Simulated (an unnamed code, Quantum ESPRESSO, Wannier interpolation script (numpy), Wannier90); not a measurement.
# VPt2: Hall conductivities by two programs, part 2 of 2

Aim: run one cell of VPt2 through two programs and see how far the Hall conductivities agree.

unnamed code, and Quantum ESPRESSO with Wannier90; PBEsol, plane waves, spinors with spin–orbit coupling; Wannier interpolation.

So far. Step 4 (Interpolation on dense meshes): On the meshes from coarse to fine the spin Hall component z:xy at 300 K reads 102, 127 and 125 (hbar/e) S/cm. The last step changes it by about 2 %. Step 5 (SCF on spinors, Quantum ESPRESSO): The run, held to time reversal, converged; its Fermi energy lies at 21.93 eV on this program's zero.

**9. Sums over the zone**

Level of this step: Wannier interpolation of PBEsol plane-wave DFT on spinors with spin-orbit coupling, PseudoDojo norm-conserving fully relativistic potentials; rigid bands, intrinsic parts (Wannier interpolation script (numpy)).

The same sums are made on Wannier90's model.

A script takes Wannier90's subspace and gauge as they are, with no iterations of its own, and reads the exact spin matrices. Pairs of states closer than 0.02 eV are damped in the spin and orbital sums (the key broadening serves the optics alone). Meshes are rounded to multiples of the Wannier mesh, and the results are averaged over the point group, which imposes its zeros and equalities. The key l_leaves_out drops the listed p shells from the orbital operator. 

Contents of berry.in:

```
seed = w
model = wannier90
reduce_mesh = true
fermi_energy = 21.93474
temperature = 300
threads = 4
electrons = 25
meshes = 12 12 12  30 30 30  48 48 48
outer_window = 11.94 65.36
frozen_window = 11.94 24.93
l_leaves_out = 2 5 8  # p shells of the metals
broadening = 0.2
```

The run is started by

```bash
> python berry.py berry.in
```

Output:

```text
Wannier interpolation of Berry-phase quantities

 bands 110, functions 54, k-points 216 (6 6 6), neighbours 10
 states in the outer window: 100 to 108; frozen: 32 to 36
 subspace: Omega_I = 42.1463 A^2 [...]; least singular value of the projections 1.29e-01; [...]; share on the trial orbitals 0.9927
 total spread 53.6771 A^2
   n      centre (A)                     spread (A^2)
   1   -0.5743    0.0542    0.3587     1.1258
   2    0.4259    0.4886    0.1440     1.2102
   3   -0.2771    0.0292   -0.6226     1.1156
   4    0.1198    0.0462   -0.6767     1.1165
   5    0.6487    0.0200    0.2160     1.0905
   6   -0.6906    0.1108    0.0621     1.1696
[...]
sums are averaged over 16 operations of the point group (8 with time reversal)
 Fermi level of the model for 25 electrons at 300 K: 21.9219 eV (-13 meV from the typed one)
 model ready after 32 s

 anomalous Hall conductivity at the Fermi level (S/cm)
   mesh            T = 0: yz          zx          xy    |  T: yz          zx          xy       seconds   points summed
   12   12   12          0.0         0.0         0.0  |         0.0         0.0         0.0       7.0      1728
   30   30   30          0.0         0.0         0.0  |         0.0         0.0         0.0      18.9      5832
   48   48   48          0.0         0.0         0.0  |         0.0         0.0         0.0      62.3     20520
 mesh 12 12 12: spin Hall z:xy x:yz y:zx      95.9     507.7     375.0; orbital    2240.3    1347.4    2025.6; Nernst   0.000   0.000   0.000
 mesh 30 30 30: spin Hall z:xy x:yz y:zx     117.1     458.8     331.1; orbital    2280.2    1280.0    2031.3; Nernst   0.000   0.000   0.000
 mesh 48 48 48: spin Hall z:xy x:yz y:zx     118.7     457.4     326.1; orbital    2282.5    1282.2    2023.7; Nernst   0.000   0.000   0.000
 largest part removed by the averaging on the shifted mesh 12 12 12 (noise of model and mesh): ahc 6, shc 13, ohc 79

 at the Fermi level, T = 300 K: states below 24.997, density of states 2.138 /eV a cell
[...]
plasma energies xx yy zz (eV):    7.135    4.792    2.924
[...]
spin Hall conductivity ((hbar/e) S/cm); rows current, columns field
   x         0.0        0.0        0.0
             0.0        0.0      457.4
             0.0     -391.0        0.0
   y         0.0        0.0     -369.5
             0.0        0.0        0.0
           326.1        0.0        0.0
   z         0.0      118.7        0.0
          -185.0        0.0        0.0
             0.0        0.0        0.0
 orbital (atom-centred) Hall conductivity ((hbar/e) S/cm); rows current, columns field
   x         0.0        0.0        0.0
             0.0        0.0     1282.2
             0.0    -2569.1        0.0
   y         0.0        0.0    -2539.2
             0.0        0.0        0.0
          2023.7        0.0        0.0
   z         0.0     2282.5        0.0
         -2224.1        0.0        0.0
             0.0        0.0        0.0
[...]
done after 120 s
```

Run time: 2 min. Hardware: 4 threads of Intel Xeon at 2.70GHz, shared host; peak memory 1.9 GiB.

The model follows the run's bands within 1.5 eV of the Fermi energy to 4.5 meV r.m.s. and 37 meV at worst, inside the 50 and 400 meV that were set as limits.

On the meshes from coarse to fine the spin Hall component z:xy at 300 K reads 96, 117 and 119 (hbar/e) S/cm. The last step changes it by about 1 %.

**10. Side by side**

Potentials: PAW in the unnamed code, norm-conserving in Quantum ESPRESSO. Cutoffs 420 and 966 eV, self-consistent meshes 9×9×9 and 9×9×9, smearing 0.05 and 0.05 eV.

```csv
quantity,unnamed code,Quantum ESPRESSO
spin Hall conductivity ((hbar/e) S/cm),125,119
"miss along the path near the Fermi energy, r.m.s. (eV)",0.002753,0.0045
```

The runs together, line x:yz. The spin Hall conductivity, x:yz by shift of the Fermi energy, zero at the neutral filling; values in (hbar/e) S/cm:

```csv
shift of the Fermi energy (eV),unnamed code,Quantum ESPRESSO
-1.50,48.6,43
-1.35,105,94.9
-1.20,299,295
-1.05,579,580
-0.95,551,549
-0.80,331,324
-0.65,51.2,46.4
-0.50,114,112
-0.35,256,247
-0.20,362,355
-0.05,446,437
0.00,466,457
0.05,479,470
0.20,488,476
0.35,474,466
0.50,427,417
0.65,358,350
0.80,644,638
0.95,1109,1093
1.05,1131,1123
1.20,1278,1252
1.35,1810,1770
1.50,1893,1870
```

**11. Size in conductance quanta**

The volume an atom is 14.39 Å³, and its cube root, d = 2.43 Å, serves as a length scale. One conductance quantum over that length gives (e²/h)/d = 3.874×10⁻⁵ S / 2.43×10⁻⁸ cm = 1594 S/cm. The computed 119 (ħ/e) × S/cm is 0.07 of that. For a sample with a resistivity of 50 μΩ cm (σ = 2×10⁴ S/cm, a value assumed for the example) the spin Hall angle, θ = (2e/ħ) σ_s/σ, would be 2 × 119/20000 = 1.2 %; authors who leave out the factor 2 quote half of that.

**12. Outcome**

- spin Hall conductivity, the unnamed code: 125 (hbar/e) S/cm
- spin Hall conductivity, Quantum ESPRESSO: 119 (hbar/e) S/cm

The spin Hall conductivities, 125 and 119, differ by 4.8 % of the larger. Along the transition series the intrinsic spin Hall conductivity tends to be negative up to about seven s and d electrons an atom and positive beyond, following the sign of L·S. This crystal has 8.3, near the change of sign. Over the scan the two curves (x:yz) lie furthest apart at a shift of 1.35 eV (1810 against 1770), which is 2.1 % of the larger curve's peak. Both models are summed by one script on like meshes, so this tests the states and the Wannier functions, not the sum. The spin operators differ too: projected for the unnamed code, exact for Quantum ESPRESSO. The orbital Hall values in the logs, 3695 and 2282, rest on different operators (the key l_leaves_out is set in one alone) and can't be compared. Only the intrinsic part is computed; wherever there are carriers, scattering adds side-jump and skew parts of either sign.

[Logs and program files are shortened in this print: banners, set-up blocks, solver, clock and traceback lines can be left out without a mark of their own.]

[Logs are printed without paths, hosts, clocks, repeated set-up lines and the standing remarks that a program may print on its own settings, such as how far it seeks lower states.]

[Hosts, paths, dates, database ids (printed as entryN), source tags and the programs' standing remarks are cut or masked in the printed files.]

[Where a cell is said to come from a database of computed structures, the database is the Materials Project.]

[Lattice constants of own cells that a recipe calls measured were typed without a cited source.]

[This study's Quantum ESPRESSO runs used version 7.5.]
